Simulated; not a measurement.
## Charge state +1 of H_i (antibonding, by P) in GaP (F-43m)

One charge state (+1) of a hydrogen interstitial in GaP (F-43m), run in a cell of 54 host atoms with 1 H put in.

Main program and level: unnamed code; plane-wave PAW DFT, r2SCAN and HSE06; relaxation and single points of a defect supercell at fixed charge in a uniform background.

## (1) The starting structure

The cell holds 55 atoms: 27 Ga, 27 P and 1 H. Cell: a = 11.565 Å, b = 11.565 Å, c = 11.565 Å, α = 60.0°, β = 60.0°, γ = 60.0°. It derives from GaP (space group F-43m). Nearest the centre at fractional (0.533, 0.533, 0.200): H55 at 0.00 Å, P26 at 1.43 Å, Ga33 at 2.32 Å, Ga45 at 2.32 Å, Ga49 at 2.32 Å, P30 at 2.81 Å, P8 at 2.81 Å, P20 at 2.81 Å. The cell carries charge +1.

Coordinates:

```xyz
55
Lattice="0.0000 8.1774 8.1774 8.1774 0.0000 8.1774 8.1774 8.1774 0.0000" Properties=species:S:1:pos:R:3 pbc="T T T"
Ga    0.0000    0.0000    0.0000
P     4.0887    4.0887    4.0887
Ga    2.7258    2.7258    0.0000
P     6.8145    6.8145    4.0887
Ga    5.4517    5.4517    0.0000
P     9.5404    9.5404    4.0887
Ga    2.7258    0.0000    2.7258
P     6.8145    4.0887    6.8145
Ga    5.4516    2.7258    2.7258
P     9.5403    6.8145    6.8145
Ga    8.1774    5.4517    2.7258
P    12.2662    9.5404    6.8145
Ga    5.4517    0.0000    5.4517
P     9.5404    4.0887    9.5404
Ga    8.1774    2.7258    5.4517
P    12.2662    6.8145    9.5404
Ga   10.9033    5.4517    5.4517
P    14.9920    9.5404    9.5404
Ga    0.0000    2.7258    2.7258
P     4.0887    6.8145    6.8145
Ga    2.7258    5.4516    2.7258
P     6.8145    9.5403    6.8145
Ga    5.4517    8.1774    2.7258
P     9.5404   12.2662    6.8145
Ga    2.7258    2.7258    5.4516
P     6.8145    6.8145    9.5403
Ga    5.4516    5.4516    5.4516
P     9.5403    9.5403    9.5403
Ga    8.1774    8.1774    5.4516
P    12.2662   12.2662    9.5403
Ga    5.4517    2.7258    8.1774
P     9.5404    6.8145   12.2662
Ga    8.1774    5.4516    8.1774
P    12.2662    9.5403   12.2662
Ga   10.9033    8.1774    8.1774
P    14.9920   12.2662   12.2662
Ga    0.0000    5.4517    5.4517
P     4.0887    9.5404    9.5404
Ga    2.7258    8.1774    5.4517
P     6.8145   12.2662    9.5404
Ga    5.4517   10.9033    5.4517
P     9.5404   14.9920    9.5404
Ga    2.7258    5.4517    8.1774
P     6.8145    9.5404   12.2662
Ga    5.4516    8.1774    8.1774
P     9.5403   12.2662   12.2662
Ga    8.1774   10.9033    8.1774
P    12.2662   14.9920   12.2662
Ga    5.4517    5.4517   10.9033
P     9.5404    9.5404   14.9920
Ga    8.1774    8.1774   10.9033
P    12.2662   12.2662   14.9920
Ga   10.9033   10.9033   10.9033
P    14.9920   14.9920   14.9920
H     5.9889    5.9889    8.7147
```

Known beforehand: the electronic dielectric constant, 10.68, and the static one, 12.72, computed on the host (DFPT, PBEsol).

The cell's shortest repeat is 11.6 Å.

## (2) Geometry, r2SCAN

Random displacements of about 0.05 Å break the site symmetry at the start, so that the relaxation can reach a distorted minimum if there is one. Forces are taken on a 2×2×2 shifted mesh. The cell holds 1 electron fewer than the neutral one, with a uniform background that keeps it neutral on the whole.

The input, qp1.relax/input.yaml:

```yaml
crystal:
  lattice:
    - [0.0, 2.7258125, 2.7258125]
    - [2.7258125, 0.0, 2.7258125]
    - [2.7258125, 2.7258125, 0.0]
  atoms:
    - { symbol: Ga, position: [0.0, 0.0, 0.0] }
    - { symbol: P, position: [0.75, 0.75, 0.75] }
  supercell: [3, 3, 3]
  defects:
    - { interstitial: { symbol: H, position: [0.532852, 0.532852, 0.199519] } }
total_charge: 1
basis:
  ecutwfc: 500
  xc_grid: 2
hamiltonian:
  xc: r2scan
  pseudopotentials: { kind: paw, paw: { folder: soft_1 } }
kpoints:
  mp_grid: { grid: [2, 2, 2], shift: [0.5, 0.5, 0.5] }
scf:
  occupations: { method: fixed }
  max_iter: 100
output:
  forces: true
  charged_corrections:
    epsilon: 10.68
    static_epsilon: 12.72
    defect_position: [0.532852, 0.532852, 0.199519]
relax:
  f_tol: 0.02
  max_steps: 60
  random_displacement: { amplitude: 0.05, seed: 224 }
checkpoint:
  write: "../qp1.relax.run"
  compress: false
  write_wavefunctions: true
  write_every: 100000
```

The run is started by

```bash
$ dft run input.yaml --threads 32 --pin off --max-ram 84787MiB --backend cuda --events-out ev --progress --plain --runs-dir out --max-vram 78GiB
```

Numbers of over 12 decimals in the logs are rounded to 6 here.

Output:

```text
[... repeated set-up lines and file paths are left out, and long positions are rounded to six places ...]
Engine: dft, aarch64-unknown-linux-gnu
Pseudopotentials: kind: paw
Pseudopotential: Ga, paw, valence charge 13, recommended cutoff 500 eV (meta_gga), soft_1/Ga.paw
Pseudopotential: P, paw, valence charge 5, recommended cutoff 500 eV (meta_gga), soft_1/P.paw
Pseudopotential: H, paw, valence charge 1, recommended cutoff 500 eV (meta_gga), soft_1/H.paw
Functional definition: r2SCAN
  parameter k0 = 0.174
  parameter k1 = 0.065
  parameter a1 = 4.9479
  exchange = r2scan_x(k0 = k0, k1 = k1, a1 = a1)
  correlation = r2scan_c
[...]
Crystal: 55 atoms, lattice volume = 1093.658 Å³
Basis set: ecut = 500 eV, 27725 PW (Γ), exchange–correlation on 180×180×180 points (8 copies of the dense FFT grid, shifted against one another)
Bands: 298, of which v1, the nominal top of the filled ones, is band 243 counted from 1 (242 counted from 0)
Symmetry: 1 space group operations
k-points: 4 of 8 (time reversal used)
Non-local potential: Ga, projectors of the file, l = 0: 2, l = 1: 2, l = 2: 3, l = 3: 1
Non-local potential: P, projectors of the file, l = 0: 2, l = 1: 2, l = 2: 1
Non-local potential: H, projectors of the file, l = 0: 2, l = 1: 1
PAW form: soft (Blöchl's): semilocal exchange-correlation on the pseudo side does not see the compensation charge
PAW frozen core: Ga, regenerated for the run's functional (the file was generated under x = pbe(κ = 0.804, μ = 0.219515), c = pbe(β = 0.066725))
PAW frozen core: P, regenerated for the run's functional (the file was generated under x = pbe(κ = 0.804, μ = 0.219515), c = pbe(β = 0.066725))
PAW one-centre angular grid: Ga, 590 points (default); XC on 160 Gauss nodes
PAW one-centre angular grid: P, 302 points (default); XC on 160 Gauss nodes
PAW one-centre angular grid: H, 302 points (default); XC on 160 Gauss nodes
Initial density: superposition of atomic densities (chi_scale 0.1, normalization cell, long waves kept (reshape's long-wave potential 0.02 eV rms))
Initial wavefunctions: pseudopotential atomic-orbital guess
[...]
Functional: x = r2scan, c = r2scan; τ floored in thin density (d = 2e-4 eV/Å³)
SCF iter   1: F=—  HF=-122884.940145 eV  |Δ(HF+E_count)|=         —  Δρ=5.42e-2  dr2=2.06e1  dr2_τ=4.52e-1  Hψ=3606
preconditioner: auto → Resta (q_TF=auto, 2.383 Å⁻¹)  ε∞=3.8  [insulator: Δε(μ)=1.115 eV  Ē_g=14.788 eV  n_scr=258 (ndim 8)  ℏωp=24.8 eV  f_vac=0.000  ε∞_Penn≈3.8]
SCF iter   2: F=—  HF=-122883.517978 eV  |Δ(HF+E_count)|=    1.42e0  Δρ=2.92e-2  dr2=6.31e0  dr2_τ=3.37e-2  Hψ=1720
[...]
SCF iter   9: F=-122883.639662 eV  HF=-122883.639662 eV  |Δ(HF+E_count)|=   5.63e-6  Δρ=7.41e-6  dr2=7.59e-7  dr2_τ=1.07e-8  Hψ=4287
SCF 1 converged in 9 iterations: F = -122883.639662 eV  dr2 = 7.59e-7
  greatest PAW one-centre occupation: 0.993 electrons in one spin orbital (limit 2), on the Ga atom at site 44 (counted from 0), in its partial waves of l = 2
relax step   1: F+E_penalty+E_count = -122883.63966178 eV  Δ(F+E_penalty+E_count) = +0.000e0 eV  max|allowed force component| = 1.645e0 eV/Å  Δτ_max = 0.0000 Å  (9 SCF iters, dr2 threshold 1.00e-5 eV, accepted)
[... the SCF cycles and remarks between the steps are left out from here to the last step ...]
relax step   2: F+E_penalty+E_count = -122884.81745632 eV  Δ(F+E_penalty+E_count) = -1.178e0 eV  max|allowed force component| = 6.684e-1 eV/Å  Δτ_max = 0.1211 Å  (6 SCF iters, dr2 threshold 1.00e-4 eV, accepted)
relax step   3: F+E_penalty+E_count = -122885.01727478 eV  Δ(F+E_penalty+E_count) = -1.998e-1 eV  max|allowed force component| = 5.616e-1 eV/Å  Δτ_max = 0.1186 Å  (6 SCF iters, dr2 threshold 2.79e-5 eV, accepted)
relax step   4: F+E_penalty+E_count = -122885.08601312 eV  Δ(F+E_penalty+E_count) = -6.874e-2 eV  max|allowed force component| = 3.253e-1 eV/Å  Δτ_max = 0.1226 Å  (5 SCF iters, dr2 threshold 5.20e-5 eV, accepted)
relax step   5: F+E_penalty+E_count = -122885.16475150 eV  Δ(F+E_penalty+E_count) = -7.874e-2 eV  max|allowed force component| = 3.264e-1 eV/Å  Δτ_max = 0.1954 Å  (5 SCF iters, dr2 threshold 3.55e-5 eV, accepted)
relax step   6: F+E_penalty+E_count = -122885.26161328 eV  Δ(F+E_penalty+E_count) = -9.686e-2 eV  max|allowed force component| = 4.793e-1 eV/Å  Δτ_max = 0.1954 Å  (5 SCF iters, dr2 threshold 3.58e-5 eV, accepted)
relax step   7: F+E_penalty+E_count = -122885.36840902 eV  Δ(F+E_penalty+E_count) = -1.068e-1 eV  max|allowed force component| = 7.350e-1 eV/Å  Δτ_max = 0.1931 Å  (5 SCF iters, dr2 threshold 1.00e-4 eV, accepted)
relax step   8: F+E_penalty+E_count = -122885.46332748 eV  Δ(F+E_penalty+E_count) = -9.492e-2 eV  max|allowed force component| = 3.592e-1 eV/Å  Δτ_max = 0.2000 Å  (5 SCF iters, dr2 threshold 1.00e-4 eV, accepted)
relax step   9: F+E_penalty+E_count = -122885.48852652 eV  Δ(F+E_penalty+E_count) = -2.520e-2 eV  max|allowed force component| = 2.095e-1 eV/Å  Δτ_max = 0.1950 Å  (6 SCF iters, dr2 threshold 3.08e-5 eV, accepted)
relax step  10: F+E_penalty+E_count = -122885.51649569 eV  Δ(F+E_penalty+E_count) = -2.797e-2 eV  max|allowed force component| = 5.233e-2 eV/Å  Δτ_max = 0.2000 Å  (6 SCF iters, dr2 threshold 1.05e-5 eV, accepted)
relax step  11: F+E_penalty+E_count = -122885.51882802 eV  Δ(F+E_penalty+E_count) = -2.332e-3 eV  max|allowed force component| = 6.727e-2 eV/Å  Δτ_max = 0.1162 Å  (8 SCF iters, accepted)
[...]
SCF iter   1: F=—  HF=-122885.513565 eV  |Δ(HF+E_count)|=         —  Δρ=9.08e-4  dr2=4.36e-3  dr2_τ=2.78e-3  Hψ=3045
[...]
SCF iter   6: F=-122885.520511 eV  HF=-122885.520511 eV  |Δ(HF+E_count)|=   3.95e-7  Δρ=2.96e-6  dr2=8.98e-8  dr2_τ=2.10e-9  Hψ=5016
SCF 12 converged in 6 iterations: F = -122885.520511 eV  dr2 = 8.98e-8
relax step  12: F+E_penalty+E_count = -122885.52051077 eV  Δ(F+E_penalty+E_count) = -1.683e-3 eV  max|allowed force component| = 1.007e-2 eV/Å  Δτ_max = 0.0338 Å  (6 SCF iters, accepted)
[...]
NSCF: frozen V_eff on 4 k-points
the band table was solved once a step of the walk had ended and its energy, with any forces and stress, was formed, with the checks that follow a solve (6235 applications of the Hamiltonian). They found nothing against the state; [...]
[...]
iter 1 solved again at ethr=1.85e-11 eV; its pass at ethr=3.10e-3 eV (dr2=8.98e-8 eV) is discarded
SCF iter   1: F=—  HF=-122885.520511 eV  |Δ(HF+E_count)|=         —  Δρ=2.96e-6  dr2=8.99e-8  dr2_τ=2.09e-9  Hψ=4284
[...]
SCF iter   2: F=-122885.520511 eV  HF=-122885.520511 eV  |Δ(HF+E_count)|=   2.27e-8  Δρ=1.64e-6  dr2=3.24e-8  dr2_τ=6.08e-10  Hψ=4085
SCF 13 converged in 2 iterations: F = -122885.520511 eV  dr2 = 3.24e-8
[...]
NSCF: frozen V_eff on 4 k-points
the band table was solved once a step of the walk had ended and its energy, with any forces and stress, was formed, with the checks that follow a solve (4309 applications of the Hamiltonian). They found nothing against the state; [...]
SCF converged after 2 iterations
Free energy (F): -122885.520511 eV
Harris-Foulkes:  -122885.520511 eV  (|F-HF|=2.62e-8)
Internal energy: -122885.520511 eV  (E = F + TS)
E sigma→0 (E₀):  -122885.520511 eV
Fermi energy:    6.750229 eV
--- Per-component energies (eV) ---
  E_band       = -1835.274048
  E_kinetic    = 4869.373369
  E_local      = -45415.640061  (includes V_loc(G=0)·N_el)
  E_nonlocal   = -1594.988446
  E_hartree    = 27549.074214
  E_xc         = -3396.651141
  E_vxc        = -3327.287448  (∫ρ·V_xc dr)
  E_paw        = -69472.037452  (= ΣΔE_a)
  E_vpaw       = -11624.217597  (= ΣTr[D̂ρ^β])
  E_aug_tail   = 0.000752  (compensation charges beyond the density's cutoff)
  E_vtau       = 159.337286  (kinetic-family band-sum trace: ∫τ·v_τ [+ j·A + Jᵃ·Aᵃ] dr)
  E_ewald      = -35404.566242
  E_core_change = -20.085504  (= ΣΔE_core)
  E_smearing   = -0.000000  (= −TS)
  E_closure    = -0.000000  (closes the sum)
  E_deformation_potential = 13.489210  (in the stress; not in F)
  Σ components = -122885.520511   (vs F -122885.520511, Δ=0.00e0)
--- Forces (eV/Å), atoms counted from 1 ---
  atom   1  Ga     0.00064931     0.00085469    -0.00069975
  atom   2  P     -0.00112100    -0.00075745     0.00069547
  [... 4 atoms left out ...]
  [... 49 more lines of this table ...]
  max |Σ_I F_I| component: 8.34e-4 eV/Å
--- Charged-cell corrections in eV (Makov–Payne, q = +1.000 e, ε = 12.720) ---
  F (periodic)     = -122885.520511  (uncorrected; the corrections below are reported, never added to it)
  E_corr1          = +0.158677  (monopole, q²α_M/2εL)
  F Makov-Payne    = -122885.361834  (F + E_corr1; no measured alignment; for a localised charge, not one spread in a band: unchecked)
  no potential alignment in this run, which stands beside a crystal: run the host's input off dft write-host-input, and read the two finished runs by dft place-levels (neither reads a slab, a wire or a sheet, whose cell leaves a vacuum)
--- Band table (eV) ---
  k-point 0: bands = ["-8.7948", "-8.6519", "-8.6515", "-8.5875", "-8.5867", "-8.2426", "-8.2010", "-8.1975", "-8.1907", "-8.1899", [... rest cut ...]
  k-point 1: bands = ["-8.7948", "-8.6519", "-8.6515", "-8.5875", "-8.5867", "-8.2424", "-8.2030", "-8.1995", "-8.1916", "-8.1888", [... rest cut ...]
--- Relaxed structure (12 steps of the walk, 12 accepted, 0 SCFs on fresh bases) ---
  F+E_penalty+E_count = -122885.52051077 eV   max|allowed force component| = 1.007e-2 eV/Å
  atoms:
    - { symbol: Ga, position: [-0.001434, 0.000272, -0.001309] }
    - { symbol: P, position: [0.247802, 0.252658, 0.248093] }
    [... 4 atoms left out ...]
  [... 49 more lines of this table ...]
```

It took 16 s on 1 × NVIDIA GB200 with 32 threads of Arm Neoverse V2, shared host; peak memory 2.9 GiB; 63 s of CPU time.

Step by step:

| step | energy less that of the first step (eV) | largest force component (eV/Å) |
| --- | --- | --- |
| 1 | 0.0000 | 1.6455 |
| 2 | -1.1778 | 0.6684 |
| 3 | -1.3776 | 0.5616 |
| 4 | -1.4464 | 0.3253 |
| 5 | -1.5251 | 0.3264 |
| 6 | -1.6220 | 0.4793 |
| 7 | -1.7287 | 0.7350 |
| 8 | -1.8237 | 0.3592 |
| 9 | -1.8489 | 0.2095 |
| 10 | -1.8768 | 0.0523 |
| 11 | -1.8792 | 0.0673 |
| 12 | -1.8808 | 0.0101 |

The atoms that moved most (Å, from the sites as typed, ahead of the random displacement, the mean shift of all atoms taken out):

| atom | dx | dy | dz | length |
| --- | --- | --- | --- | --- |
| H55 | 0.201 | 1.388 | 0.185 | 1.415 |
| Ga45 | -0.325 | 0.296 | -0.323 | 0.546 |
| P26 | 0.200 | -0.231 | 0.198 | 0.364 |
| Ga33 | 0.067 | -0.098 | -0.037 | 0.124 |
| Ga49 | -0.038 | -0.096 | 0.065 | 0.122 |
| Ga51 | 0.061 | 0.013 | 0.061 | 0.087 |
| P20 | -0.045 | -0.052 | -0.045 | 0.082 |
| Ga7 | -0.020 | -0.051 | 0.001 | 0.055 |

The largest force component ends at 0.0101 eV/Å, within the tolerance of 0.02 eV/Å. The energy fell by 1.88 eV, counted from the randomly displaced start.

Neighbours of H55 at the end:

| atom | distance (Å) |
| --- | --- |
| P26 | 1.419 |
| Ga45 | 1.851 |
| Ga33 | 2.981 |
| Ga49 | 2.995 |
| Ga51 | 3.020 |
| P20 | 3.086 |
| P22 | 3.112 |
| P38 | 3.127 |

(Part 1 of 2 ends here.)

[Logs are printed without paths, hosts, clocks, repeated set-up lines and the standing remarks that a program may print on its own settings, such as how far it seeks lower states.]

[Hosts, paths, dates, database ids (printed as entryN), source tags and the programs' standing remarks are cut or masked in the printed files.]

[A defect's name tells the site on which it was built; relaxed atoms can leave that site.]

[For some hosts the program warned that the k-mesh of the response run may be too coarse for force constants and the static dielectric constant; such warnings are not shown here.]
